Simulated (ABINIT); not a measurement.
# Beyond one shot: WSe2 (P6_3/mmc)

Aim: iterate the self-energy on WSe2 (P6_3/mmc) and follow the gap from cycle to cycle.

Program: ABINIT 10.8.3. Level of theory: PBE and many-body steps on it, plane waves. Results are calculated unless marked as measured.

The database entry behind the starting cell differs from later determinations by our own check (a about 0.2 % long), so it need not match the best structure at ambient conditions.

**1. The starting structure**

Symmetry: P6_3/mmc, No. 194, hexagonal system. Conventional cell: a = 3.290 Å, b = 3.290 Å, c = 12.970 Å, α = 90.00°, β = 90.00°, γ = 120.00°. Nearest to W lie 6 Se at 2.53 Å. Se has 3 W at 2.53 Å nearest. Farther neighbours and most contacts between anions are not listed.

As a file:

```cif
data_structure
_symmetry_space_group_name_H-M 'P6_3/mmc'
_symmetry_Int_Tables_number 194
_cell_length_a 3.2900
_cell_length_b 3.2900
_cell_length_c 12.9700
_cell_angle_alpha 90.000
_cell_angle_beta 90.000
_cell_angle_gamma 120.000
_cell_volume 121.58
loop_
_atom_site_label
_atom_site_type_symbol
_atom_site_symmetry_multiplicity
_atom_site_Wyckoff_symbol
_atom_site_fract_x
_atom_site_fract_y
_atom_site_fract_z
_atom_site_occupancy
W1 W 2 c 0.33333 0.66667 0.25000 1
Se1 Se 4 f 0.33333 0.66667 0.62100 1
```

The cell and positions come from the Crystallography Open Database and are kept as given unless a step says otherwise. Spin-orbit coupling is left out unless a step names it.

**2. Empty states on the mesh, 3×3×1 mesh, 143 bands**

This step: ABINIT 10.8.3; DFT, PBE, plane waves, norm-conserving pseudopotentials.

The sums over transitions need many empty states on a uniform mesh; this step solves for them.

The input, run.abi:

```
acell 3*1.0 Angstrom
rprim 
  3.290000000028 -0.000000000007 0.000000000000
  -1.645000000008 2.849223578479 0.000000000000
  0.000000000000 0.000000000000 12.970000000000
ntypat 2
znucl 74 34
natom 6
typat 1 1 2 2 2 2
xred 
  0.333333333333 0.666666666667 0.250000000000
  0.666666666667 0.333333333333 0.750000000000
  0.333333333333 0.666666666667 0.621000000000
  0.666666666667 0.333333333333 0.121000000000
  0.333333333333 0.666666666667 0.879000000000
  0.666666666667 0.333333333333 0.379000000000
pp_dirpath "pseudos"
pseudos "W.upf, Se.upf"
ecut 58
ngkpt 3 3 1
nshiftk 1
shiftk 0 0 0
kptopt 1
chksymbreak 0
iscf -2
irdden 1
istwfk *1
nband 143
nbdbuf 12
tolwfr 1e-09
nstep 60
prtvol 0
indata_prefix "in"
outdata_prefix "out"
tmpdata_prefix "tmp"
```

The run is started by

```bash
> OMP_NUM_THREADS=1 mpirun -n 3 abinit run.abi > log
```

Numbers of over 12 decimals in the logs are rounded to 6 here.

What it wrote:

```text
.Version 10.8.3 of ABINIT. v10.8.2 released Aug 2026.

 Symmetries : space group P6_3/m m c (#194); Bravais hP (primitive hexag.)
[... echo of the input left out ...]
== DATASET  1 ==================================================================
-   mpi_nproc: 3, omp_nthreads: 1 (-1 if OMP is not activated)

--- !DatasetInfo
iteration_state: {dtset: 1, }
dimensions: {natom: 6, nkpt: 3, mband: 143, nsppol: 1, nspinor: 1, nspden: 1, mpw: 17365, }
cutoff_energies: {ecut:  58.0, pawecutdg:  -1.0, }
[...]
1.41234    1.41234    1.46046    1.46046    1.47476    1.47610    1.48974    1.50117
   1.50117    1.56895    1.56895    1.57747    1.58936    1.63221    1.63221    1.65980
   1.66031    1.66309    1.72697    1.72697    1.75422    1.75435    1.76927
 prteigrs : prtvol=0 or 1, do not print more k-points.

== END DATASET(S) ==============================================================
================================================================================

 -outvars: echo values of variables after computation  --------
            nband         143
             nkpt           3
          spgroup         194
 [... the other variables as echoed above ...]

 Calculation completed.
```

Run time: 2.1 min. Hardware: 3 MPI ranks of Arm Neoverse V1, shared host; peak memory 0.41 GiB.

This step gave:

```
gap                                                           : 1.330 eV
k of the valence top                                          : 0, 0, 0
k of the conduction bottom                                    : 0.3333, 0.3333, 0
least direct gap                                              : 1.524 eV
k points computed                                             : 3
lowest point of the top converged band, above the valence top : 32.10 eV
```

On this mesh the gap is 1.330 eV.

The density comes from a self-consistent run that is not shown.

**3. Screening, 3×3×1 mesh, 131 bands, screening to 87.1 eV**

The RPA dielectric matrix is built and inverted for each q.

This step: RPA screening on PBE, plane waves, norm-conserving pseudopotentials.

run.abi: that of step 2 with these lines changed.

```diff
@@ -24,10 +24,11 @@
 chksymbreak 0
-iscf -2
-irdden 1
 istwfk *1
-nband 143
-nbdbuf 12
-tolwfr 1e-09
-nstep 60
-prtvol 0
+occopt 1
+irdwfk 1
+optdriver 3
+nband 131
+ecuteps 3.2
+inclvkb 2
+awtr 1
+symchi 1
 indata_prefix "in"
```

The run is started by

```bash
> OMP_NUM_THREADS=1 mpirun -n 4 abinit run.abi > log
```

What it wrote:

```text
.Version 10.8.3 of ABINIT. v10.8.2 released Aug 2026.

 Symmetries : space group P6_3/m m c (#194); Bravais hP (primitive hexag.)
[... echo of the input left out ...]
== DATASET  1 ==================================================================
-   mpi_nproc: 4, omp_nthreads: 1 (-1 if OMP is not activated)

--- !DatasetInfo
iteration_state: {dtset: 1, }
dimensions: {natom: 6, nkpt: 3, mband: 131, nsppol: 1, nspinor: 1, nspden: 1, mpw: 17365, }
cutoff_energies: {ecut:  58.0, pawecutdg:  -1.0, }
electrons: {nelect:   1.24000000E+02, charge:   0.00000000E+00, occopt:   1.00000000E+00, tsmear:   1.00000000E-02, }

 SCREENING: Calculation of the susceptibility and dielectric matrices

 Based on a program developped by R.W. Godby, V. Olevano, G. Onida, and L. Reining.
 Incorporated in ABINIT by V. Olevano, G.-M. Rignanese, and M. Torrent.
.Using double precision arithmetic ; gwpc =  8

[... cell and pseudopotentials left out ...]
--------------------------------------------------------------------------------

 ==== K-mesh for the wavefunctions ====
 Number of points in the irreducible wedge :     3
[... list of points left out ...]
 Together with 24 symmetry operations and time-reversal symmetry
 yields     9 points in the full Brillouin Zone.

 ==== Q-mesh for the screening function ====
 Number of points in the irreducible wedge :     3
[... list of points left out ...]
 Together with 24 symmetry operations and time-reversal symmetry
 yields     9 points in the full Brillouin Zone.

 setmesh: FFT mesh size selected  =    24x   24x  108
          total number of points  =        62208

 vcoul_init : cutoff-mode = AUXILIARY_FUNCTION
 q-points for optical limit:   1
     1)      0.000010    0.000020    0.000030

- screening: taking advantage of time-reversal symmetry
- Maximum band index for partially occupied states nbvw = 62
- Remaining bands to be divided among processors   nbcw = 69
- Number of bands treated by each node ~17

 Number of electrons calculated from density =  124.0000; Expected =  124.0000
 average of density, n =  0.151134
 r_s =    1.1646
 omega_plasma =   37.5005 [eV]

 calculating chi0 at frequencies [eV] :
  1    0.000000E+00    0.000000E+00
  2    0.000000E+00    3.750049E+01

--------------------------------------------------------------------------------
  q-point number  1        q = ( 0.000000, 0.000000, 0.000000) [r.l.u.]
--------------------------------------------------------------------------------
[... chi0 elements left out ...]
 For q-point:  0.000010 0.000020 0.000030
  dielectric constant =  19.0637
  dielectric constant without local fields =  20.9940

  Average fulfillment of the sum rule on Im[epsilon] for q-point    1 :     34.81  [%]
[... wings left out ...]
  q-point number  2        q = ( 0.333333, 0.000000, 0.000000) [r.l.u.]
--------------------------------------------------------------------------------
[... chi0 elements left out ...]
  Average fulfillment of the sum rule on Im[epsilon] for q-point    2 :     32.14  [%]

 [... 1 further q-points ...]
```

Elapsed: 85 s, on 4 MPI ranks; peak memory 2.4 GiB.

Numbers from this step:

```yaml
eps_infinity_with_local_fields_on_this_mesh_along_the_program_s_q_direction: 19.06
the_same_without_local_fields: 20.99
plasma_frequency: 37.50 eV
plane_waves_in_the_screening_matrix: 229
```

Local fields lower ε∞ by 9 %. On a Γ-centred mesh this coarse the value itself is usually too large, while a short band sum pulls it down.

**4. G0W0**

The self-energy is evaluated for the states that the input lists, and the levels follow from it, in one-shot runs by the linearised quasiparticle equation.

This step: G0W0 on PBE, plane waves, norm-conserving pseudopotentials.

run.abi: that of step 3 with these lines changed.

```diff
@@ -27,8 +27,17 @@
 irdwfk 1
-optdriver 3
+optdriver 4
 nband 131
+gwcalctyp 0
+ecutsigx 58
+symsigma 1
+nkptgw 2
+kptgw 
+  0.0000000000 0.0000000000 0.0000000000
+  0.3333333333 0.3333333333 0.0000000000
+bdgw 
+  61 64
+  61 64
 ecuteps 3.2
-inclvkb 2
-awtr 1
-symchi 1
+irdscr 1
+ppmodel 1
 indata_prefix "in"
```

What it wrote:

```text
.Version 10.8.3 of ABINIT. v10.8.2 released Aug 2026.

 Symmetries : space group P6_3/m m c (#194); Bravais hP (primitive hexag.)
[... echo of the input left out ...]
== DATASET  1 ==================================================================
-   mpi_nproc: 4, omp_nthreads: 1 (-1 if OMP is not activated)

--- !DatasetInfo
iteration_state: {dtset: 1, }
dimensions: {natom: 6, nkpt: 3, mband: 131, nsppol: 1, nspinor: 1, nspden: 1, mpw: 17365, }
cutoff_energies: {ecut:  58.0, pawecutdg:  -1.0, }
electrons: {nelect:   1.24000000E+02, charge:   0.00000000E+00, occopt:   1.00000000E+00, tsmear:   1.00000000E-02, }

 SIGMA: Calculation of the GW corrections

 Based on a program developped by R.W. Godby, V. Olevano, G. Onida, and L. Reining.
 Incorporated in ABINIT by V. Olevano, G.-M. Rignanese, and M. Torrent.
.Using double precision arithmetic ; gwpc =  8

[... cell and pseudopotentials left out ...]
--------------------------------------------------------------------------------

 ==== K-mesh for the wavefunctions ====
 Number of points in the irreducible wedge :     3
[... list of points left out ...]
 Together with 24 symmetry operations and time-reversal symmetry
 yields     9 points in the full Brillouin Zone.

 ==== Q-mesh for screening function ====
 Number of points in the irreducible wedge :     3
[... list of points left out ...]
 Together with 24 symmetry operations and time-reversal symmetry
 yields     9 points in the full Brillouin Zone.

 vcoul_init : cutoff-mode = AUXILIARY_FUNCTION
 q-points for optical limit:   1
     1)      0.000010    0.000020    0.000030
 setmesh: FFT mesh size selected  =    40x   40x  180
          total number of points  =       288000

 Number of electrons calculated from density =  124.0000; Expected =  124.0000
 average of density, n =  0.151134
 r_s =    1.1646
 omega_plasma =   37.5005 [eV]

 === KS Band Gaps ===
  >>>> For spin  1
   Minimum direct gap =   1.5238 [eV], located at k-point      :   0.3333  0.3333  0.0000
   Fundamental gap    =   1.3302 [eV], Top of valence bands at :   0.0000  0.0000  0.0000
                                       Bottom of conduction at :   0.3333  0.3333  0.0000
 SIGMA fundamental parameters:
 PLASMON POLE MODEL  1
 number of plane-waves for SigmaX                17365
 number of plane-waves for SigmaC and W            229
 number of plane-waves for wavefunctions         17365
 number of bands                                   131
 number of independent spin polarizations            1
 number of spinorial components                      1
 number of k-points in IBZ                           3
 number of q-points in IBZ                           3
 number of symmetry operations                      24
 number of k-points in BZ                            9
 number of q-points in BZ                            9
 number of frequencies for dSigma/dE                 9
 frequency step for dSigma/dE [eV]                0.25
 number of omega for Sigma on real axis              0
 max omega for Sigma on real axis  [eV]           0.00
 zcut for avoiding poles [eV]                     0.10

 EPSILON^-1 parameters (SCR file):
 dimension of the eps^-1 matrix on file            229
 dimension of the eps^-1 matrix used               229
 number of plane-waves for wavefunctions         17365
 number of bands                                   131
 number of q-points in IBZ                           3
 number of frequencies                               2
 number of real frequencies                          1
 number of imag frequencies                          1

 matrix elements of self-energy operator (all in [eV])

 Perturbative Calculation

--- !SelfEnergy_ee
iteration_state: {dtset: 1, }
kpoint     : [   0.000,    0.000,    0.000, ]
spin       : 1
KS_gap     :    2.641
QP_gap     :    3.140
Delta_QP_KS:    0.499
data: !SigmaeeData |
     Band     E0 <VxcDFT>   SigX SigC(E0)      Z dSigC/dE  Sig(E)    E-E0       E
       61   8.758 -14.826 -17.379   2.716   0.806  -0.241 -14.694   0.132   8.889
       62   9.827 -16.046 -16.694   1.431   0.798  -0.253 -15.421   0.624  10.451
       63  12.468 -15.994 -11.310  -3.287   0.804  -0.244 -14.871   1.123  13.592
       64  12.468 -15.994 -11.310  -3.287   0.804  -0.244 -14.871   1.123  13.592

--- !SelfEnergy_ee
iteration_state: {dtset: 1, }
kpoint     : [   0.333,    0.333,    0.000, ]
spin       : 1
KS_gap     :    1.524
QP_gap     :    2.142
Delta_QP_KS:    0.618
data: !SigmaeeData |
     Band     E0 <VxcDFT>   SigX SigC(E0)      Z dSigC/dE  Sig(E)    E-E0       E
       61   9.388 -14.952 -16.073   1.714   0.797  -0.255 -14.480   0.473   9.860
       62   9.634 -15.594 -16.603   1.711   0.796  -0.256 -15.034   0.560  10.193
       63  11.158 -16.260 -11.196  -3.581   0.794  -0.259 -15.082   1.178  12.336
       64  11.158 -16.260 -11.196  -3.581   0.794  -0.259 -15.082   1.178  12.336

== END DATASET(S) ==============================================================
================================================================================

 -outvars: echo values of variables after computation  --------
           etotal      0.0000000000E+00
            nband         131
             nkpt           3
          spgroup         194
 [... the other variables as echoed above ...]

 Calculation completed.
```

It took 13 s on 4 MPI ranks; peak memory 1.9 GiB; 52 s of CPU time.

Numbers from this step:

```
G0W0 gap on the points computed              : 1.885 eV
starting gap on the mesh                     : 1.330 eV
k of the valence top                         : 0, 0, 0
k of the conduction bottom                   : 0.3333, 0.3333, 0
Z at the valence top                         : 0.798
Z at the conduction bottom                   : 0.794
least direct G0W0 gap on the computed points : 2.143 eV
```

The gap on the mesh goes from 1.33 eV to 1.88 eV, a correction of +0.55 eV.

**5. QSGW, cycle 1**

This step: QSGW on PBE, plane waves, norm-conserving pseudopotentials.

run.abi: that of step 4 with these lines changed.

```diff
@@ -29,12 +29,14 @@
 nband 131
-gwcalctyp 0
+gwcalctyp 28
 ecutsigx 58
-symsigma 1
-nkptgw 2
+symsigma 0
+nkptgw 3
 kptgw 
   0.0000000000 0.0000000000 0.0000000000
+  0.3333333333 0.0000000000 0.0000000000
   0.3333333333 0.3333333333 0.0000000000
 bdgw 
-  61 64
-  61 64
+  49 68
+  49 68
+  49 68
 ecuteps 3.2
@@ -42,2 +44,3 @@
 ppmodel 1
+rhoqpmix 0.3
 indata_prefix "in"
```

What it wrote:

```text
.Version 10.8.3 of ABINIT. v10.8.2 released Aug 2026.

 Symmetries : space group P6_3/m m c (#194); Bravais hP (primitive hexag.)
[... echo of the input left out ...]
== DATASET  1 ==================================================================
-   mpi_nproc: 4, omp_nthreads: 1 (-1 if OMP is not activated)

--- !DatasetInfo
iteration_state: {dtset: 1, }
dimensions: {natom: 6, nkpt: 3, mband: 131, nsppol: 1, nspinor: 1, nspden: 1, mpw: 17365, }
cutoff_energies: {ecut:  58.0, pawecutdg:  -1.0, }
electrons: {nelect:   1.24000000E+02, charge:   0.00000000E+00, occopt:   1.00000000E+00, tsmear:   1.00000000E-02, }

 SIGMA: Calculation of the GW corrections

 Based on a program developped by R.W. Godby, V. Olevano, G. Onida, and L. Reining.
 Incorporated in ABINIT by V. Olevano, G.-M. Rignanese, and M. Torrent.
.Using double precision arithmetic ; gwpc =  8

[... cell and pseudopotentials left out ...]
--------------------------------------------------------------------------------

 ==== K-mesh for the wavefunctions ====
 Number of points in the irreducible wedge :     3
[... list of points left out ...]
 Together with 24 symmetry operations and time-reversal symmetry
 yields     9 points in the full Brillouin Zone.

 ==== Q-mesh for screening function ====
 Number of points in the irreducible wedge :     3
[... list of points left out ...]
 Together with 24 symmetry operations and time-reversal symmetry
 yields     9 points in the full Brillouin Zone.

 vcoul_init : cutoff-mode = AUXILIARY_FUNCTION
 q-points for optical limit:   1
     1)      0.000010    0.000020    0.000030
 setmesh: FFT mesh size selected  =    40x   40x  180
          total number of points  =       288000

 Number of electrons calculated from density =  124.0000; Expected =  124.0000
[...]
--- !SelfEnergy_ee
iteration_state: {dtset: 1, }
kpoint     : [   0.333,    0.000,    0.000, ]
spin       : 1
KS_gap     :    2.996
QP_gap     :    3.720
Delta_QP_KS:    0.724
data: !SigmaeeData |
     Band     E_DFT   <VxcDFT>   E(N-1)  <Hhartree>   SigX  SigC[E(N-1)]    Z     dSigC/dE  Sig[E(N)]  DeltaE  E(N)_pert E(N)_diago
[...]
--- !SelfEnergy_ee
iteration_state: {dtset: 1, }
kpoint     : [   0.333,    0.333,    0.000, ]
spin       : 1
KS_gap     :    1.524
QP_gap     :    2.305
Delta_QP_KS:    0.781
data: !SigmaeeData |
     Band     E_DFT   <VxcDFT>   E(N-1)  <Hhartree>   SigX  SigC[E(N-1)]    Z     dSigC/dE  Sig[E(N)]  DeltaE  E(N)_pert E(N)_diago
[...]
67    12.912   -16.101    12.912    29.013   -10.921    -3.733     1.000     0.000   -14.654     1.447    14.359    14.379
       68    12.940   -15.732    12.940    28.672   -10.521    -3.707     1.000     0.000   -14.229     1.503    14.443    14.460

 New Fermi energy :        4.270174E-01 Ha ,    1.161973E+01 eV

 === QP Band Gaps ===
  >>>> For spin  1
   Minimum direct gap =   2.3049 [eV], located at k-point      :   0.3333  0.3333  0.0000
   Fundamental gap    =   2.0072 [eV], Top of valence bands at :   0.0000  0.0000  0.0000
                                       Bottom of conduction at :   0.3333  0.0000  0.0000

 writing QP data on file : out_QPS

 Convergence of QP corrections
 >>>>> For spin  1 <<<<<
.  kptgw no:  1; Maximum DeltaE = ( -14.020  -0.000) for band index: 16
.  kptgw no:  2; Maximum DeltaE = ( -13.584   0.001) for band index: 17
.  kptgw no:  3; Maximum DeltaE = (   0.524   0.000) for band index: 20

== END DATASET(S) ==============================================================
================================================================================

 -outvars: echo values of variables after computation  --------
           etotal      0.0000000000E+00
            nband         131
             nkpt           3
          spgroup         194
 [... the other variables as echoed above ...]

 Calculation completed.
```

Wall time 80 s (4 MPI ranks); peak memory 3 GiB.

Numbers from this step:

```yaml
quasiparticle_gap_on_the_points_computed: 2.007 eV
gap_of_the_density_functional_on_the_mesh: 1.330 eV
k_of_the_valence_top: 0, 0, 0
k_of_the_conduction_bottom: 0.3333, 0, 0
z_at_the_valence_top: 1
z_at_the_conduction_bottom: 1
least_direct_quasiparticle_gap_on_the_computed_points: 2.305 eV
```

Against G0W0 in ABINIT (3×3×1 mesh, 131 bands, screening to 87.1 eV, Godby-Needs plasmon pole), the gap moves by +0.122 eV.

[end of part 1 of 3]

[Paths, hosts, dates, memory and timing lines, banners, echoed tables and standing remarks are left out of the program output.]

[Logs are printed without paths, hosts, clocks, repeated set-up lines and the standing remarks that a program may print on its own settings, such as how far it seeks lower states.]

[Runs of the session that timed out or met a known fault of the program may be left out.]

[Hosts, paths, dates, database ids (printed as entryN), source tags and the programs' standing remarks are cut or masked in the printed files.]

[G0W0 gaps are taken among the corrected bands and points alone; a level outside them can change the order at an edge.]

[Where the unnamed code stands beside ABINIT at settings called matched, ABINIT's density can come from a denser mesh and the files from another edition; pairs whose starting gaps differed by over 0.03 eV were left out, so agreement reads better than it is.]
